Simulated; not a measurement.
# Mg2Ge (Fm-3m): modes against uniaxial strain along [001], part 2 of 2

Wanted: the shifts of the zone-centre modes of Mg2Ge (Fm-3m) with strain.

DFT PBEsol, scalar-relativistic, plane waves, PAW; PAW set soft_1.

So far, highest optical mode at the zone centre (no LO-TO term) (cm⁻¹): step 4 (modes at rest) 255.

The database entry behind the starting cell differs from later determinations by our own check (0.1 to 0.3 % short, probably kX units), so it need not match the best structure at ambient conditions.

## 5. Relaxation of a member: uniaxial strain of +4 % along [001]

The cell takes a uniaxial strain of +4 % along [001]. The strained length and the angles are held, while the rest of the cell and the atoms relax.

input.yaml reads:

```yaml
crystal:
  lattice:
    - [0.0, 3.1674810901, 3.3092263761]
    - [3.1674810901, 0.0, 3.3092263761]
    - [3.1674810901, 3.1674810901, 0.0]
  atoms:
    - { symbol: Mg, position: [0.25, 0.25, 0.25] }
    - { symbol: Mg, position: [0.75, 0.75, 0.75] }
    - { symbol: Ge, position: [0.0, 0.0, 0.0] }
  conventional_axes: [[-1, 1, 1], [1, -1, 1], [1, 1, -1]]
kpoints:
  mp_grid: { grid: [12, 12, 12] }
hamiltonian:
  xc: pbesol
  pseudopotentials: { kind: paw, paw: { folder: soft_1 }, xc_functional: pbe }
scf:
  occupations: { method: gaussian, width: 0.01 }
output:
  forces: true
  stress: true
  eigenvalues: true
relax:
  adjacent_minimum: "off"
  f_tol: 0.001
  max_steps: 60
  cell: { stress_tol: 0.01, fix: [c, angles] }
```

The run is started by

```bash
$ dft run input.yaml --threads 4 --pin off --max-ram 10240MiB --backend cpu --events-out ev --progress --plain --runs-dir out
```

Numbers of over 12 decimals in the logs are rounded to 6 here.

Log:

```text
[...]
Crystal: 3 atoms, lattice volume = 66.403 Å³
Basis set: ecut = 420 eV, 1299 PW (Γ), exchange–correlation on 64×64×60 points (8 copies of the dense FFT grid, shifted against one another)
Bands: 21, of which v1, the nominal top of the filled ones, is band 17 counted from 1 (16 counted from 0)
Symmetry: 16 space group operations
[...]
k-points: 163 of 1728
[...]
k-point 162: bands = [... 13 lower, -1.4881, 1.8980, 4.7893, 4.7893, 6.8388, 7.4448, 14.4505, 14.4505]
--- Relaxed structure (3 steps of the walk, 3 accepted, 1 SCFs on fresh bases) ---
[...]
cell:  # Å, volume = 66.2172 Å³
    - [0.0, 3.163058, 3.3092263761]
    - [3.163058, 0.0, 3.3092263761]
    - [3.163058, 3.163058, 0.0]
  atoms:
    - { symbol: Mg, position: [0.25, 0.25, 0.250000] }
    - { symbol: Mg, position: [0.75, 0.75, 0.750000] }
    - { symbol: Ge, position: [0, 0, 0] }
[key lines of the parts left out:]
SCF converged after 5 iterations
Free energy (F): -8078.431291 eV
Fermi energy:    6.669442 eV
P = ⅓ Tr σ = -1.3269 GPa (-13.269 kbar)
```

The job ended after 12 s (4 threads of Arm Neoverse V1, shared host; peak memory 0.49 GiB; 47 s of CPU time).

Step by step:

```csv
step,energy less that of the first step (eV),largest force component (eV/Å),pressure (GPa),volume (Å³)
1,0.0000,0.0000,-1.46,66.40
2,-0.0001,0.0000,-1.29,66.17
3,-0.0001,0.0000,-1.33,66.22
4*,-0.0001,0.0000,-1.33,66.22
```

Relaxation steps marked * repeat the geometry before them on a plane-wave basis chosen anew for their cell, so energy and pressure can jump there.

The run keeps the 16 symmetry operations that it works with, so distortions that break them were not tested.

```csv
"conventional cell, symmetrised",before,after,change
a (Å),4.479,4.473,-0.1 %
b (Å),4.479,4.473,-0.1 %
c (Å),6.618,6.618,+0.0 %
volume (Å³/atom),22.13,22.07,-0.3 %
```

The relaxed structure:

```
Mg Ge
1.0
     0.00000    3.16306    3.30923
     3.16306    0.00000    3.30923
     3.16306    3.16306    0.00000
Mg Ge
2 1
Direct
  0.25000 0.25000 0.25000
  0.75000 0.75000 0.75000
  0.00000 0.00000 0.00000
```

This step gave:

```
pressure          : -1.327 GPa
volume per atom   : 22.07 Å³
gap on the k-mesh : 0 eV
```

The forces vanish by symmetry.

The cell shrank by 0.3 % in volume.

## 6. Modes of this member: uniaxial strain of +4 % along [001]

The zone-centre modes follow for uniaxial strain of +4 % along [001].

input.yaml, the sections that differ from step 5:

```yaml
crystal:
  lattice:
    - [0.0, 3.1630582138, 3.3092263761]
    - [3.1630582138, 0.0, 3.3092263761]
    - [3.1630582138, 3.1630582138, 0.0]
  atoms:
    - { symbol: Mg, position: [0.25, 0.25, 0.25] }
    - { symbol: Mg, position: [0.75, 0.75, 0.75] }
    - { symbol: Ge, position: [0.0, 0.0, 0.0] }
output:
  eigenvalues: true
phonons:
  method: dfpt
# kpoints, hamiltonian, scf: as in step 5
# relax: removed
```

Log:

```text
[...]
Crystal: 3 atoms, lattice volume = 66.217 Å³
Basis set: ecut = 420 eV, 1299 PW (Γ), exchange–correlation on 64×64×64 points (8 copies of the dense FFT grid, shifted against one another)
Bands: 21, of which v1, the nominal top of the filled ones, is band 17 counted from 1 (16 counted from 0)
Symmetry: 16 space group operations
k-points: 280 of 1728 (irreducible under 4 space group operations, time reversal used)
[...]
SCF iter   1: F=—  HF=-8078.513285 eV  |F-HF|=—  |Δ(HF+E_count)|=         —  Δρ=3.19e-2  dr2=5.44e-1  ethr=3.10e-3  ⟨swp⟩=6.1  Hψ=26284  notcnv=0
[...]
SCF iter   9: F=-8078.431291 eV  HF=-8078.431291 eV  |F-HF|=9.09e-13  |Δ(HF+E_count)|=  9.09e-12  Δρ=2.67e-8  dr2=1.77e-13  ethr=1.00e-12  ⟨swp⟩=5.3  Hψ=23949  notcnv=0
SCF 1 converged in 9 iterations: F = -8078.431291 eV  dr2 = 1.77e-13
[...]
DFPT response loops at Γ: preconditioner auto → Kerker (q_TF=auto, 2.441 Å⁻¹) (partly filled bands, converged f_vac=0.024); β = 1.00, the filter's whole step (`scf.mixing.beta` (0.50) is not read by the response loops under this deck's `scf.mixing.preconditioner`; to damp them name `kerker` or `kerker_dos`, under which they read `scf.mixing.beta`, and type it under 1.00, their step now; both keys bind the ground state too); Broyden in place of MSR1
SCF converged after 9 iterations
Free energy (F): -8078.431291 eV
[...]
Internal energy: -8078.431283 eV  (E = F + TS)
E sigma→0 (E₀):  -8078.431287 eV
Entropy (-TS):   -0.000008 eV (-0.003 meV/atom)
Fermi energy:    6.669442 eV
[...]
--- Band table (eV; the first three rows and the last of 280) ---
  k-point 0: bands = [... 13 lower, -3.0693, 6.4617, 6.6771, 6.6771, 7.4675, 9.3070, 9.3070, 9.5703]
  k-point 1: bands = [... 13 lower, -3.0122, 5.7949, 6.4605, 6.6094, 7.9866, 9.4253, 9.4456, 9.7205]
  k-point 2: bands = [... 13 lower, -2.8459, 4.6795, 6.2613, 6.4534, 8.0964, 9.7468, 9.7857, 10.2942]
  k-point 279: bands = [... 13 lower, -1.4881, 1.8980, 4.7893, 4.7893, 6.8388, 7.4448, 14.4505, 14.4505]
[...]
ASR residual: 2.977e-5 → 0.000e0 eV/Å²; symmetrization residual: 1.708e-6 eV/Å²
  ASR residual per site (eV/Å²): 2.98e-5 2.98e-5 1.50e-6
  Γ frequencies (cm⁻¹): 0.00 0.00 0.00 204.44 204.44 204.46 213.75 258.14 258.14
[...]
```

Elapsed: 42 s, on 4 threads; peak memory 1.2 GiB; 2.7 min of CPU time.

Numbers from this step:

| Item | Value |
| --- | --- |
| sum-rule residual before enforcement | 2.98e-5 eV/Å² |
| point group | 4/mmm |
| highest optical mode at the zone centre (no LO-TO term) | 258.1 cm⁻¹ |
| lowest optical zone-centre mode | 204.4 cm⁻¹ |

Without the LO-TO term. Patterns of degenerate modes are one choice out of their space. Modes at Γ, with each element's share of the kinetic energy:

```csv
mode,frequency (cm⁻¹),symmetry,Mg %,Ge %
1,0.0,acoustic,40,60
2,0.0,acoustic,40,60
3,0.0,acoustic,40,60
4,204.4,not assigned,60,40
5,204.4,not assigned,60,40
6,204.5,not assigned,60,40
7,213.8,B1g,100,0
8,258.1,Eg,100,0
9,258.1,Eg,100,0
```

The lowest optical mode is real, 204 cm⁻¹, and the highest lies at 258.1 cm⁻¹.

## 7. A member of the series: uniaxial strain of -4 % along [001]

The cell takes a uniaxial strain of -4 % along [001]. The strained length and the angles are held, while the rest of the cell and the atoms relax.

input.yaml, the sections that differ from step 6:

```yaml
crystal:
  lattice:
    - [0.0, 3.1992247241, 3.0546705009]
    - [3.1992247241, 0.0, 3.0546705009]
    - [3.1992247241, 3.1992247241, 0.0]
  atoms:
    - { symbol: Mg, position: [0.25, 0.25, 0.25] }
    - { symbol: Mg, position: [0.75, 0.75, 0.75] }
    - { symbol: Ge, position: [0.0, 0.0, 0.0] }
  conventional_axes: [[-1, 1, 1], [1, -1, 1], [1, 1, -1]]
output:
  forces: true
  stress: true
  eigenvalues: true
relax:
  adjacent_minimum: "off"
  f_tol: 0.001
  max_steps: 60
  cell: { stress_tol: 0.01, fix: [c, angles] }
# kpoints, hamiltonian, scf: as in step 6
# phonons: removed
```

Log:

```text
[...]
Crystal: 3 atoms, lattice volume = 62.529 Å³
Basis set: ecut = 420 eV, 1219 PW (Γ), exchange–correlation on 60×60×64 points (8 copies of the dense FFT grid, shifted against one another)
Bands: 21, of which v1, the nominal top of the filled ones, is band 17 counted from 1 (16 counted from 0)
Symmetry: 16 space group operations
[...]
k-points: 163 of 1728
[...]
k-point 162: bands = [... 13 lower, -0.9428, 2.7544, 4.8733, 4.8733, 7.0393, 7.3974, 15.0387, 15.0387]
--- Relaxed structure (3 steps of the walk, 3 accepted, 1 SCFs on fresh bases) ---
[...]
cell:  # Å, volume = 62.7730 Å³
    - [0.0, 3.205453, 3.0546705009]
    - [3.205453, 0.0, 3.0546705009]
    - [3.205453, 3.205453, 0.0]
  atoms:
    - { symbol: Mg, position: [0.25, 0.25, 0.25] }
    - { symbol: Mg, position: [0.75, 0.75, 0.75] }
    - { symbol: Ge, position: [0, 0, 0] }
[key lines of the parts left out:]
SCF converged after 6 iterations
Free energy (F): -8078.428306 eV
Fermi energy:    7.175248 eV
P = ⅓ Tr σ = 1.4801 GPa (14.801 kbar)
```

Run time: 11 s. Hardware: 4 threads; peak memory 0.48 GiB; 40 s of CPU time.

The steps of the relaxation:

```csv
step,energy less that of the first step (eV),largest force component (eV/Å),pressure (GPa),volume (Å³)
1,0.0000,0.0000,1.71,62.53
2,-0.0002,0.0000,1.43,62.83
3,-0.0002,0.0000,1.48,62.77
4*,-0.0002,0.0000,1.48,62.77
```

Relaxation steps marked * repeat the geometry before them on a plane-wave basis chosen anew for their cell, so energy and pressure can jump there.

Forces are held to the 16 operations that the run works with; a distortion that breaks them can't arise in this run.

```csv
"conventional cell, symmetrised",before,after,change
a (Å),4.524,4.533,+0.2 %
b (Å),4.524,4.533,+0.2 %
c (Å),6.109,6.109,-0.0 %
volume (Å³/atom),20.84,20.92,+0.4 %
```

The relaxed structure:

```
Mg Ge
1.0
     0.00000    3.20545    3.05467
     3.20545    0.00000    3.05467
     3.20545    3.20545    0.00000
Mg Ge
2 1
Direct
  0.25000 0.25000 0.25000
  0.75000 0.75000 0.75000
  0.00000 0.00000 0.00000
```

Numbers from this step:

* pressure: 1.480 GPa
* volume per atom: 20.92 Å³

The forces vanish by symmetry.

## 8. Modes of this member: uniaxial strain of -4 % along [001]

The zone-centre modes follow for uniaxial strain of -4 % along [001].

input.yaml, the sections that differ from step 7:

```yaml
crystal:
  lattice:
    - [0.0, 3.2054528631, 3.0546705009]
    - [3.2054528631, 0.0, 3.0546705009]
    - [3.2054528631, 3.2054528631, 0.0]
  atoms:
    - { symbol: Mg, position: [0.25, 0.25, 0.25] }
    - { symbol: Mg, position: [0.75, 0.75, 0.75] }
    - { symbol: Ge, position: [0.0, 0.0, 0.0] }
output:
  eigenvalues: true
phonons:
  method: dfpt
# kpoints, hamiltonian, scf: as in step 7
# relax: removed
```

Log:

```text
[...]
Crystal: 3 atoms, lattice volume = 62.773 Å³
Basis set: ecut = 420 eV, 1219 PW (Γ), exchange–correlation on 64×64×64 points (8 copies of the dense FFT grid, shifted against one another)
Bands: 21, of which v1, the nominal top of the filled ones, is band 17 counted from 1 (16 counted from 0)
Symmetry: 16 space group operations
k-points: 280 of 1728 (irreducible under 4 space group operations, time reversal used)
[...]
k-point 2: bands = [... 13 lower, -2.5606, 5.1668, 6.7549, 6.9515, 8.8232, 10.3423, 10.4430, 11.0306]
  k-point 279: bands = [... 13 lower, -0.9428, 2.7544, 4.8733, 4.8733, 7.0393, 7.3974, 15.0387, 15.0387]
[...]
ASR residual: 7.645e-6 → 0.000e0 eV/Å²; symmetrization residual: 2.076e-6 eV/Å²
  ASR residual per site (eV/Å²): 2.93e-6 2.93e-6 7.64e-6
  Γ frequencies (cm⁻¹): 0.00 0.00 0.00 222.67 226.13 226.13 248.80 248.80 293.05
[...]
[key lines of the parts left out:]
SCF converged after 9 iterations
Free energy (F): -8078.428306 eV
Fermi energy:    7.175247 eV
```

Elapsed: 39 s, on 4 threads; peak memory 1.2 GiB.

This step gave:

| Property | Result |
| --- | --- |
| sum-rule residual before enforcement | 7.64e-6 eV/Å² |
| highest optical mode at the zone centre (no LO-TO term) | 293.1 cm⁻¹ |
| lowest optical zone-centre mode | 222.7 cm⁻¹ |

Without the LO-TO term. Patterns of degenerate modes are one choice out of their space. The modes at Γ (shares of kinetic energy by element, %):

```csv
mode,frequency (cm⁻¹),symmetry,Mg %,Ge %
1,0.0,acoustic,40,60
2,0.0,acoustic,40,60
3,0.0,acoustic,40,60
4,222.7,A2u,60,40
5,226.1,Eu,60,40
6,226.1,Eu,60,40
7,248.8,Eg,100,0
8,248.8,Eg,100,0
9,293.1,B1g,100,0
```

The lowest optical mode is real, 223 cm⁻¹, and the highest lies at 293.1 cm⁻¹.

Between step 4 and this run (strain -4 %) the value for the highest optical mode at the zone centre (no LO-TO term) moves from 255 cm⁻¹ to 293 cm⁻¹ (+15 %).

## 9. The series together

The members are set side by side, also those not shown above.

Stress is positive in compression; energies are extrapolated to zero smearing, and E0 is that at rest; the edges not held and the atoms are relaxed in each cell; all runs use 12×12×12 k points and Gaussian smearing of 0.01 eV. State of the crystal along the series:

```csv
strain (%),stress along the axis (GPa),free strain along [100] (%),free strain along [010] (%),E - E0 (meV/atom),gap on mesh (eV)
-4,4.442,0.7387,0.7387,11.79,0
-3,3.282,0.543,0.543,6.554,0
-2,2.152,0.3559,0.3559,2.882,0
-1,1.069,0.1747,0.1747,0.7207,0.00951
0,0.005096,0,0,0,0.08256
1,-1.039,-0.1565,-0.1565,0.6958,0.05546
2,-2.052,-0.3081,-0.3081,2.761,0.02854
3,-3.031,-0.4547,-0.4547,6.149,0.002235
4,-3.98,-0.5937,-0.5937,10.8,0
```

Optical modes are counted from below at rest and tracked from member to member by their patterns, and modes that stay within 0.3 cm⁻¹ of each other stand once; labels, where given, are those at rest, then, where named, those of the strained cell; the edges not held and the atoms are relaxed in each cell; all runs use 12×12×12 k points and Gaussian smearing of 0.01 eV. Optical modes along the series:

```csv
strain (%),optical mode 1 T1u to Eu pair part (cm⁻¹),optical mode 2 T1u to A2u single part (cm⁻¹),optical mode 3 T2g single part (cm⁻¹),optical mode 4 T2g to Eg pair part (cm⁻¹)
-4,226.1,222.7,293.1,248.8
-3,223.7,221.4,283.3,250.5
-2,221.1,219.8,273.7,251.8
-1,218.5,217.9,264.5,253.7
0,215.8,215.8,255.4,255.4
1,213,213.3,246.4,256.5
2,210.2,210.6,236.9,257.4
3,207.3,207.7,223.5,257.8
4,204.4,204.5,213.8,258.1
```

Value and slope at zero strain of a cubic (a lower polynomial where under five rows exist) through the rows within 2 % of rest. Slopes at rest:

```csv
mode,frequency (cm⁻¹),shift per percent of strain (cm⁻¹),shift per GPa of compressive stress (cm⁻¹)
optical mode 1 T1u to Eu pair part,215.8,-2.74,2.6
optical mode 2 T1u to A2u single part,215.8,-2.3,2.18
optical mode 3 T2g single part,255.5,-9,8.54
optical mode 4 T2g to Eg pair part,255.3,1.39,-1.32
```

## 10. Summary of results

```
members                                                          : 9
highest optical mode at the zone centre (no LO-TO term), at rest : 255.4 cm⁻¹
Young’s modulus along [001]                                      : 105 GPa
optical mode 1 T1u to Eu pair part, shift per percent            : -2.74 cm⁻¹
optical mode 2 T1u to A2u single part, shift per percent         : -2.30 cm⁻¹
optical mode 3 T2g single part, shift per percent                : -9.00 cm⁻¹
optical mode 4 T2g to Eg pair part, shift per percent            : 1.39 cm⁻¹
```

The stress changes by 1.05 GPa for each percent, a Young’s modulus of 105 GPa along [001]. For each percent the free edge responds with -0.17 %. The strain lowers the symmetry: the level at 255.4 cm⁻¹ splits, into 293.1 and 248.8 cm⁻¹ at -4 %. Within 2 % of rest optical mode 4 T2g to Eg pair part bends away from a straight line, so a single slope holds only near rest. The fastest shift in the table of slopes is -9.0 cm⁻¹ for each percent (optical mode 3 T2g single part), or 8.5 cm⁻¹ for each GPa of compressive stress. For small strain, the measured shift of a line that Raman or infrared light can see, divided by its slope, estimates the stress, if the state of stress is of this kind. These are harmonic frequencies at zero temperature: anharmonic shifts, linewidths and thermal expansion are left out. With no gap, or one that is small against the smearing, the frequencies hang on the k mesh and the smearing, most of all near Kohn anomalies. The PAW files were made for PBE; the program adapts parts of them to the functional of the run, but their partial waves stay those of PBE, an approximation that was not tested in this session. Only the zone centre was solved, so an instability at another wavevector cannot show here.

[Logs are printed without paths, hosts, clocks, repeated set-up lines and the standing remarks that a program may print on its own settings, such as how far it seeks lower states.]

[Hosts, paths, dates, database ids (printed as entryN), source tags and the programs' standing remarks are cut or masked in the printed files.]
